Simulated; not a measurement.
# SnO2 (Cassiterite): band edges against volume, part 2 of 3

How do the gap and the masses of SnO2 (Cassiterite) follow its volume? The cell was relaxed beforehand at this level; its volume lies 1.3 % over that of the starting entry.

DFT r2SCAN, scalar-relativistic, plane waves, PAW; PAW set soft_1.

So far, gap on the ground-state mesh (eV): step 2 (tighter thresholds) 1.79; step 4 (band edges, V/V0 = 1) 1.79; step 6 (band edges, V/V0 = 0.98) 2.02; step 8 (band edges, V/V0 = 1.02) 1.58.

### 9. Cell, V/V0 = 0.96

The cell differs from the one that the last finished run ended in (a 4.797 → 4.694 Å, b 4.797 → 4.694 Å, c 3.211 → 3.157 Å).

Contents of input.yaml:

```yaml
crystal:
  lattice:
    - [4.693973652, 0.0, 0.0]
    - [0.0, 4.693973652, 0.0]
    - [0.0, 0.0, 3.1567852694]
  atoms:
    - { symbol: Sn, position: [0.0, 0.0, 0.0] }
    - { symbol: Sn, position: [0.5, 0.5, 0.5] }
    - { symbol: O, position: [0.3059045337, 0.3059045337, 0.0] }
    - { symbol: O, position: [0.1940954663, 0.8059045337, 0.5] }
    - { symbol: O, position: [0.6940954663, 0.6940954663, 0.0] }
    - { symbol: O, position: [0.8059045337, 0.1940954663, 0.5] }
kpoints:
  mp_grid: { grid: [6, 6, 8] }
hamiltonian:
  xc: r2scan
  pseudopotentials: { kind: paw, paw: { folder: soft_1 } }
scf:
  occupations: { method: gaussian, width: 0.02 }
output:
  forces: true
  stress: true
  eigenvalues: true
basis:
  ecutwfc: 600.0
relax:
  adjacent_minimum: "off"
  f_tol: 0.001
  max_steps: 60
  cell: { stress_tol: 0.02, fix: [volume] }
```

On the command line:

```console
$ dft run input.yaml --threads 4 --pin off --max-ram 9216MiB --backend cpu --events-out ev --progress --plain --runs-dir out
```

Numbers of over 12 decimals in the logs are rounded to 6 here.

The log of the run:

```text
[...]
Crystal: 6 atoms, lattice volume = 69.555 Å³
Basis set: ecut = 600 eV, 2329 PW (Γ), exchange–correlation on 160×160×108 points (64 copies of the dense FFT grid, shifted against one another)
Bands: 32, of which v1, the nominal top of the filled ones, is band 26 counted from 1 (25 counted from 0)
Symmetry: 16 space group operations
[...]
k-points: 50 of 288
[...]
cell:  # Å, volume = 69.5547 Å³
    - [4.680093, 0, 0.0]
    - [0, 4.680093, 0.0]
    - [0.0, 0.0, 3.175539]
  atoms:
    - { symbol: Sn, position: [0, 0, 0.0] }
    - { symbol: Sn, position: [0.5, 0.5, 0.5] }
    - { symbol: O, position: [0.305303, 0.305303, 0.0] }
    - { symbol: O, position: [0.194697, 0.805303, 0.5] }
    - { symbol: O, position: [0.694697, 0.694697, 0.0] }
    - { symbol: O, position: [0.805303, 0.194697, 0.5] }
[key lines of the parts left out:]
SCF converged after 5 iterations
Free energy (F): -14352.499196 eV
Fermi energy:    10.682635 eV
P = ⅓ Tr σ = 9.1888 GPa (91.888 kbar)
```

Wall time 57 s (4 threads of Intel Xeon at 2.50GHz (Skylake/Cascade Lake), shared host); peak memory 0.69 GiB; 3 min of CPU time.

The steps of the relaxation:

```csv
step,energy less that of the first step (eV),largest force component (eV/Å),pressure (GPa),volume (Å³)
1,0.0000,0.1079,9.70,69.55
2,-0.0036,0.0774,9.37,69.55
3,-0.0045,0.0213,9.17,69.55
4,-0.0046,0.0001,9.19,69.55
5*,-0.0046,0.0001,9.19,69.55
```

Relaxation steps marked * repeat the geometry before them on a plane-wave basis chosen anew for their cell, so energy and pressure can jump there.

The run keeps the 16 symmetry operations that it works with, so distortions that break them were not tested.

```csv
"conventional cell, symmetrised",before,after,change
a (Å),4.694,4.680,-0.3 %
b (Å),4.694,4.680,-0.3 %
c (Å),3.157,3.176,+0.6 %
volume (Å³/atom),11.59,11.59,+0.0 %
```

The relaxed structure:

```xyz
6
Lattice="4.6801 0.0000 0.0000 0.0000 4.6801 0.0000 0.0000 0.0000 3.1755" Properties=species:S:1:pos:R:3 pbc="T T T"
Sn    0.0000    0.0000    0.0000
Sn    2.3400    2.3400    1.5878
O     1.4288    1.4288    0.0000
O     0.9112    3.7689    1.5878
O     3.2512    3.2512    0.0000
O     3.7689    0.9112    1.5878
```

The pressure is 9.19 GPa.

The cell grew by 0.0 % in volume.

### 10. Band edges, V/V0 = 0.96

Contents of input.yaml:

```yaml
crystal:
  lattice:
    - [4.6800927355, 0.0, 0.0]
    - [0.0, 4.6800927355, 0.0]
    - [0.0, 0.0, 3.1755387675]
  atoms:
    - { symbol: Sn, position: [0.0, 0.0, 0.0] }
    - { symbol: Sn, position: [0.5, 0.5, 0.5] }
    - { symbol: O, position: [0.3053031815, 0.3053031815, 0.0] }
    - { symbol: O, position: [0.1946968185, 0.8053031815, 0.5] }
    - { symbol: O, position: [0.6946968185, 0.6946968185, 0.0] }
    - { symbol: O, position: [0.8053031815, 0.1946968185, 0.5] }
kpoints:
  mp_grid: { grid: [6, 6, 8] }
hamiltonian:
  xc: r2scan
  pseudopotentials: { kind: paw, paw: { folder: soft_1 } }
scf:
  occupations: { method: gaussian, width: 0.01 }
  n_extra_bands: 12
output:
  eigenvalues: true
  eigenstates:
    kpoints:
      - [0.0, 0.0, 0.0]
      - [0.005958879, 0.0, 0.0]
      - [0.0, 0.005958879, 0.0]
      - [0.0, 0.0, 0.004043222]
      - [0.004213564, 0.004213564, 0.0]
      - [0.004213564, -0.004213564, 0.0]
      - [0.004213564, 0.0, 0.002858989]
      - [0.004213564, 0.0, -0.002858989]
      [... 98 more points cut here ...]
basis:
  ecutwfc: 600.0
checkpoint:
  read: start.run
  write: ck
  compress: false
  write_wavefunctions: false
  write_every: 100000
```

The log of the run:

```text
[...]
Crystal: 6 atoms, lattice volume = 69.555 Å³
Basis set: ecut = 600 eV, 2337 PW (Γ), exchange–correlation on 160×160×108 points (64 copies of the dense FFT grid, shifted against one another)
Bands: 38, of which v1, the nominal top of the filled ones, is band 26 counted from 1 (25 counted from 0)
Symmetry: 16 space group operations
[...]
k-points: 50 of 288
[...]
--- Band table (eV; the first three rows and the last of 50) ---
  k-point 0: bands = [... 22 lower, 8.3569, 8.7584, 8.7584, 9.5528, 11.8125, 16.7304, 16.7823, 16.7823, ... 8 higher]
  k-point 1: bands = [... 22 lower, 7.7701, 8.7980, 8.7980, 9.4099, 12.7146, 17.0838, 17.4567, 17.4567, ... 8 higher]
  k-point 2: bands = [... 22 lower, 7.1786, 8.6879, 8.6879, 9.0089, 14.3676, 17.6428, 18.9674, 18.9674, ... 8 higher]
  k-point 49: bands = [... 22 lower, 8.5813, 8.5813, 8.6711, 8.6711, 15.5194, 15.5194, 19.4437, 19.4437, ... 8 higher]
[key lines of the parts left out:]
SCF converged after 2 iterations
Free energy (F): -14352.499196 eV
Fermi energy:    10.682633 eV
```

It took 23 s on 4 threads; peak memory 0.65 GiB.

Principal masses from central differences at 0.008 and 0.03 1/Å; none where several bands meet, where no mass tensor could be fitted or where the gap at the point is too small for a parabola. Band extrema:

```csv
band,point,k1,k2,k3,valleys in the zone,degeneracy,E - E_VBM (eV),direct gap there (eV),m1 (m_e),m2 (m_e),m3 (m_e),DOS mass of one valley (m_e),conductivity mass (m_e),non-parabolicity (1/eV)
conduction,Γ,0,0,0,1,1,2.26,2.26,0.211,0.25,0.25,0.236,0.235,-
valence,Γ,0,0,0,1,1,0,2.26,1.28,1.28,1.61,1.38,1.38,-
```

The gap is 2.260 eV, +465 meV against the first member of the series.

### 11. Cell, V/V0 = 1.04

The cell differs from the one that the last finished run ended in (a 4.680 → 4.821 Å, b 4.680 → 4.821 Å, c 3.176 → 3.242 Å).

Contents of input.yaml:

```yaml
crystal:
  lattice:
    - [4.8208988151, 0.0, 0.0]
    - [0.0, 4.8208988151, 0.0]
    - [0.0, 0.0, 3.2421448208]
  atoms:
    - { symbol: Sn, position: [0.0, 0.0, 0.0] }
    - { symbol: Sn, position: [0.5, 0.5, 0.5] }
    - { symbol: O, position: [0.3059045337, 0.3059045337, 0.0] }
    - { symbol: O, position: [0.1940954663, 0.8059045337, 0.5] }
    - { symbol: O, position: [0.6940954663, 0.6940954663, 0.0] }
    - { symbol: O, position: [0.8059045337, 0.1940954663, 0.5] }
kpoints:
  mp_grid: { grid: [6, 6, 8] }
hamiltonian:
  xc: r2scan
  pseudopotentials: { kind: paw, paw: { folder: soft_1 } }
scf:
  occupations: { method: gaussian, width: 0.02 }
output:
  forces: true
  stress: true
  eigenvalues: true
basis:
  ecutwfc: 600.0
relax:
  adjacent_minimum: "off"
  f_tol: 0.001
  max_steps: 60
  cell: { stress_tol: 0.02, fix: [volume] }
```

The log of the run:

```text
[...]
Crystal: 6 atoms, lattice volume = 75.351 Å³
Basis set: ecut = 600 eV, 2537 PW (Γ), exchange–correlation on 160×160×108 points (64 copies of the dense FFT grid, shifted against one another)
Bands: 32, of which v1, the nominal top of the filled ones, is band 26 counted from 1 (25 counted from 0)
Symmetry: 16 space group operations
[...]
k-points: 50 of 288
[...]
cell:  # Å, volume = 75.3509 Å³
    - [4.836741, 0.0, 0.0]
    - [0.0, 4.836741, 0.0]
    - [0.0, 0.0, 3.220940]
  atoms:
    - { symbol: Sn, position: [0, 0, 0.0] }
    - { symbol: Sn, position: [0.500000, 0.500000, 0.5] }
    - { symbol: O, position: [0.306813, 0.306813, 0.0] }
    - { symbol: O, position: [0.193187, 0.806813, 0.5] }
    - { symbol: O, position: [0.693187, 0.693187, 0.0] }
    - { symbol: O, position: [0.806813, 0.193187, 0.5] }
[key lines of the parts left out:]
SCF converged after 4 iterations
Free energy (F): -14352.511570 eV
Fermi energy:    9.049636 eV
P = ⅓ Tr σ = -7.1472 GPa (-71.472 kbar)
```

Elapsed: 56 s, on 4 threads; peak memory 0.69 GiB; 3.2 min of CPU time.

The pressure is -7.15 GPa.

### 12. Band edges, V/V0 = 1.04

Contents of input.yaml:

```yaml
crystal:
  lattice:
    - [4.8367414642, 0.0, 0.0]
    - [0.0, 4.8367414642, 0.0]
    - [0.0, 0.0, 3.2209404452]
  atoms:
    - { symbol: Sn, position: [0.0, 0.0, 0.0] }
    - { symbol: Sn, position: [0.5, 0.5, 0.5] }
    - { symbol: O, position: [0.3068126614, 0.3068126614, 0.0] }
    - { symbol: O, position: [0.1931873386, 0.8068126614, 0.5] }
    - { symbol: O, position: [0.6931873386, 0.6931873386, 0.0] }
    - { symbol: O, position: [0.8068126614, 0.1931873386, 0.5] }
kpoints:
  mp_grid: { grid: [6, 6, 8] }
hamiltonian:
  xc: r2scan
  pseudopotentials: { kind: paw, paw: { folder: soft_1 } }
scf:
  occupations: { method: gaussian, width: 0.01 }
  n_extra_bands: 12
output:
  eigenvalues: true
  eigenstates:
    kpoints:
      - [0.0, 0.0, 0.0]
      - [0.00615833, 0.0, 0.0]
      - [0.0, 0.00615833, 0.0]
      - [0.0, 0.0, 0.004101029]
      - [0.004354597, 0.004354597, 0.0]
      - [0.004354597, -0.004354597, 0.0]
      - [0.004354597, 0.0, 0.002899865]
      - [0.004354597, 0.0, -0.002899865]
      [... 98 more points cut here ...]
basis:
  ecutwfc: 600.0
checkpoint:
  read: start.run
  write: ck
  compress: false
  write_wavefunctions: false
  write_every: 100000
```

The log of the run:

```text
[...]
Crystal: 6 atoms, lattice volume = 75.351 Å³
Basis set: ecut = 600 eV, 2521 PW (Γ), exchange–correlation on 160×160×108 points (64 copies of the dense FFT grid, shifted against one another)
Bands: 38, of which v1, the nominal top of the filled ones, is band 26 counted from 1 (25 counted from 0)
Symmetry: 16 space group operations
[...]
k-points: 50 of 288
[...]
--- Band table (eV; the first three rows and the last of 50) ---
  k-point 0: bands = [... 22 lower, 7.1680, 7.6116, 7.6116, 8.3548, 9.7445, 14.8697, 15.2573, 15.2573, ... 8 higher]
  k-point 1: bands = [... 22 lower, 6.6203, 7.6422, 7.6422, 8.2344, 10.7096, 15.1687, 15.8986, 15.8986, ... 8 higher]
  k-point 2: bands = [... 22 lower, 5.8526, 7.5444, 7.5444, 7.8917, 12.3361, 15.5911, 17.3292, 17.3292, ... 8 higher]
  k-point 49: bands = [... 22 lower, 7.4250, 7.4250, 7.5398, 7.5398, 13.5183, 13.5183, 17.7555, 17.7555, ... 8 higher]
[key lines of the parts left out:]
SCF converged after 2 iterations
Free energy (F): -14352.511570 eV
Fermi energy:    9.049633 eV
```

Elapsed: 21 s, on 4 threads; peak memory 0.67 GiB; 80 s of CPU time.

Principal masses from central differences at 0.008 and 0.03 1/Å; none where several bands meet, where no mass tensor could be fitted or where the gap at the point is too small for a parabola. Band extrema:

```csv
band,point,k1,k2,k3,valleys in the zone,degeneracy,E - E_VBM (eV),direct gap there (eV),m1 (m_e),m2 (m_e),m3 (m_e),DOS mass of one valley (m_e),conductivity mass (m_e),non-parabolicity (1/eV)
conduction,Γ,0,0,0,1,1,1.39,1.39,0.178,0.209,0.209,0.198,0.197,-
valence,Γ,0,0,0,1,1,0,1.39,1.34,1.34,1.86,1.5,1.48,-
```

The gap is 1.390 eV, -405 meV against the first member of the series.

### 13. Cell, V/V0 = 0.94

The cell differs from the one that the last finished run ended in (a 4.837 → 4.661 Å, b 4.837 → 4.661 Å, c 3.221 → 3.135 Å).

Contents of input.yaml:

```yaml
crystal:
  lattice:
    - [4.6611475874, 0.0, 0.0]
    - [0.0, 4.6611475874, 0.0]
    - [0.0, 0.0, 3.1347091257]
  atoms:
    - { symbol: Sn, position: [0.0, 0.0, 0.0] }
    - { symbol: Sn, position: [0.5, 0.5, 0.5] }
    - { symbol: O, position: [0.3059045337, 0.3059045337, 0.0] }
    - { symbol: O, position: [0.1940954663, 0.8059045337, 0.5] }
    - { symbol: O, position: [0.6940954663, 0.6940954663, 0.0] }
    - { symbol: O, position: [0.8059045337, 0.1940954663, 0.5] }
kpoints:
  mp_grid: { grid: [6, 6, 8] }
hamiltonian:
  xc: r2scan
  pseudopotentials: { kind: paw, paw: { folder: soft_1 } }
scf:
  occupations: { method: gaussian, width: 0.02 }
output:
  forces: true
  stress: true
  eigenvalues: true
basis:
  ecutwfc: 600.0
relax:
  adjacent_minimum: "off"
  f_tol: 0.001
  max_steps: 60
  cell: { stress_tol: 0.02, fix: [volume] }
```

The log of the run:

```text
[...]
Crystal: 6 atoms, lattice volume = 68.106 Å³
Basis set: ecut = 600 eV, 2265 PW (Γ), exchange–correlation on 160×160×108 points (64 copies of the dense FFT grid, shifted against one another)
Bands: 32, of which v1, the nominal top of the filled ones, is band 26 counted from 1 (25 counted from 0)
Symmetry: 16 space group operations
[...]
k-points: 50 of 288
[...]
cell:  # Å, volume = 68.1056 Å³
    - [4.640690, 0, 0.0]
    - [0, 4.640690, 0.0]
    - [0.0, 0.0, 3.162408]
  atoms:
    - { symbol: Sn, position: [0, 0, 0.0] }
    - { symbol: Sn, position: [0.500000, 0.500000, 0.5] }
    - { symbol: O, position: [0.305105, 0.305105, 0.0] }
    - { symbol: O, position: [0.194895, 0.805105, 0.5] }
    - { symbol: O, position: [0.694895, 0.694895, 0.0] }
    - { symbol: O, position: [0.805105, 0.194895, 0.5] }
[key lines of the parts left out:]
SCF converged after 5 iterations
Free energy (F): -14352.391762 eV
Fermi energy:    11.136557 eV
P = ⅓ Tr σ = 14.6734 GPa (146.734 kbar)
```

It took 47 s on 4 threads; peak memory 0.69 GiB; 2.8 min of CPU time.

The pressure is 14.67 GPa.

### 14. Band edges, V/V0 = 0.94

Contents of input.yaml:

```yaml
crystal:
  lattice:
    - [4.6406896826, 0.0, 0.0]
    - [0.0, 4.6406896826, 0.0]
    - [0.0, 0.0, 3.1624079977]
  atoms:
    - { symbol: Sn, position: [0.0, 0.0, 0.0] }
    - { symbol: Sn, position: [0.5, 0.5, 0.5] }
    - { symbol: O, position: [0.3051051785, 0.3051051785, 0.0] }
    - { symbol: O, position: [0.1948948215, 0.8051051785, 0.5] }
    - { symbol: O, position: [0.6948948215, 0.6948948215, 0.0] }
    - { symbol: O, position: [0.8051051785, 0.1948948215, 0.5] }
kpoints:
  mp_grid: { grid: [6, 6, 8] }
hamiltonian:
  xc: r2scan
  pseudopotentials: { kind: paw, paw: { folder: soft_1 } }
scf:
  occupations: { method: gaussian, width: 0.01 }
  n_extra_bands: 12
output:
  eigenvalues: true
  eigenstates:
    kpoints:
      - [0.0, 0.0, 0.0]
      - [0.00590871, 0.0, 0.0]
      - [0.0, 0.00590871, 0.0]
      - [0.0, 0.0, 0.004026503]
      - [0.004178089, 0.004178089, 0.0]
      - [0.004178089, -0.004178089, 0.0]
      - [0.004178089, 0.0, 0.002847168]
      - [0.004178089, 0.0, -0.002847168]
      [... 98 more points cut here ...]
basis:
  ecutwfc: 600.0
checkpoint:
  read: start.run
  write: ck
  compress: false
  write_wavefunctions: false
  write_every: 100000
```

The log of the run:

```text
[...]
Crystal: 6 atoms, lattice volume = 68.106 Å³
Basis set: ecut = 600 eV, 2281 PW (Γ), exchange–correlation on 160×160×108 points (64 copies of the dense FFT grid, shifted against one another)
Bands: 38, of which v1, the nominal top of the filled ones, is band 26 counted from 1 (25 counted from 0)
Symmetry: 16 space group operations
[...]
k-points: 50 of 288
[...]
--- Band table (eV; the first three rows and the last of 50) ---
  k-point 0: bands = [... 22 lower, 8.6886, 9.0722, 9.0722, 9.8797, 12.3934, 17.2018, 17.2018, 17.2260, ... 8 higher]
  k-point 1: bands = [... 22 lower, 8.0886, 9.1160, 9.1160, 9.7306, 13.2802, 17.5955, 17.8849, 17.8849, ... 8 higher]
  k-point 2: bands = [... 22 lower, 7.5421, 9.0032, 9.0032, 9.3138, 14.9389, 18.1982, 19.4149, 19.4149, ... 8 higher]
  k-point 49: bands = [... 22 lower, 8.8955, 8.8955, 8.9810, 8.9810, 16.0857, 16.0857, 19.8859, 19.8859, ... 8 higher]
[key lines of the parts left out:]
SCF converged after 2 iterations
Free energy (F): -14352.391762 eV
Fermi energy:    11.136555 eV
```

It took 19 s on 4 threads; peak memory 0.64 GiB; 72 s of CPU time.

Principal masses from central differences at 0.008 and 0.03 1/Å; none where several bands meet, where no mass tensor could be fitted or where the gap at the point is too small for a parabola. Band extrema:

```csv
band,point,k1,k2,k3,valleys in the zone,degeneracy,E - E_VBM (eV),direct gap there (eV),m1 (m_e),m2 (m_e),m3 (m_e),DOS mass of one valley (m_e),conductivity mass (m_e),non-parabolicity (1/eV)
conduction,Γ,0,0,0,1,1,2.514,2.514,0.217,0.26,0.26,0.245,0.244,-
valence,Γ,0,0,0,1,1,0,2.514,1.26,1.26,1.55,1.35,1.35,-
```

The gap is 2.514 eV, +719 meV against the first member of the series.

### 15. Cell, V/V0 = 1.06

The cell differs from the one that the last finished run ended in (a 4.641 → 4.852 Å, b 4.641 → 4.852 Å, c 3.162 → 3.263 Å).

Contents of input.yaml:

```yaml
crystal:
  lattice:
    - [4.8516060049, 0.0, 0.0]
    - [0.0, 4.8516060049, 0.0]
    - [0.0, 0.0, 3.2627959815]
  atoms:
    - { symbol: Sn, position: [0.0, 0.0, 0.0] }
    - { symbol: Sn, position: [0.5, 0.5, 0.5] }
    - { symbol: O, position: [0.3059045337, 0.3059045337, 0.0] }
    - { symbol: O, position: [0.1940954663, 0.8059045337, 0.5] }
    - { symbol: O, position: [0.6940954663, 0.6940954663, 0.0] }
    - { symbol: O, position: [0.8059045337, 0.1940954663, 0.5] }
kpoints:
  mp_grid: { grid: [6, 6, 8] }
hamiltonian:
  xc: r2scan
  pseudopotentials: { kind: paw, paw: { folder: soft_1 } }
scf:
  occupations: { method: gaussian, width: 0.02 }
output:
  forces: true
  stress: true
  eigenvalues: true
basis:
  ecutwfc: 600.0
relax:
  adjacent_minimum: "off"
  f_tol: 0.001
  max_steps: 60
  cell: { stress_tol: 0.02, fix: [volume] }
```

The log of the run:

```text
[...]
Crystal: 6 atoms, lattice volume = 76.800 Å³
Basis set: ecut = 600 eV, 2601 PW (Γ), exchange–correlation on 160×160×108 points (64 copies of the dense FFT grid, shifted against one another)
Bands: 32, of which v1, the nominal top of the filled ones, is band 26 counted from 1 (25 counted from 0)
Symmetry: 16 space group operations
[...]
k-points: 50 of 288
[...]
cell:  # Å, volume = 76.8000 Å³
    - [4.876440, 0, 0.0]
    - [0, 4.876440, 0.0]
    - [0.0, 0.0, 3.229648]
  atoms:
    - { symbol: Sn, position: [0, 0, 0.0] }
    - { symbol: Sn, position: [0.500000, 0.500000, 0.500000] }
    - { symbol: O, position: [0.307404, 0.307404, 0.0] }
    - { symbol: O, position: [0.192596, 0.807404, 0.500000] }
    - { symbol: O, position: [0.692596, 0.692596, 0.0] }
    - { symbol: O, position: [0.807404, 0.192596, 0.500000] }
[key lines of the parts left out:]
SCF converged after 5 iterations
Free energy (F): -14352.433459 eV
Fermi energy:    8.684784 eV
P = ⅓ Tr σ = -10.0613 GPa (-100.613 kbar)
```

Run time: 49 s. Hardware: 4 threads; peak memory 0.69 GiB; 3 min of CPU time.

The pressure is -10.06 GPa.

(Continued in part 3 of 3.)

[Launcher and loader lines and one remark on files are left out of these logs.]

[Logs are printed without paths, hosts, clocks, repeated set-up lines and the standing remarks that a program may print on its own settings, such as how far it seeks lower states.]

[Hosts, paths, dates, database ids (printed as entryN), source tags and the programs' standing remarks are cut or masked in the printed files.]
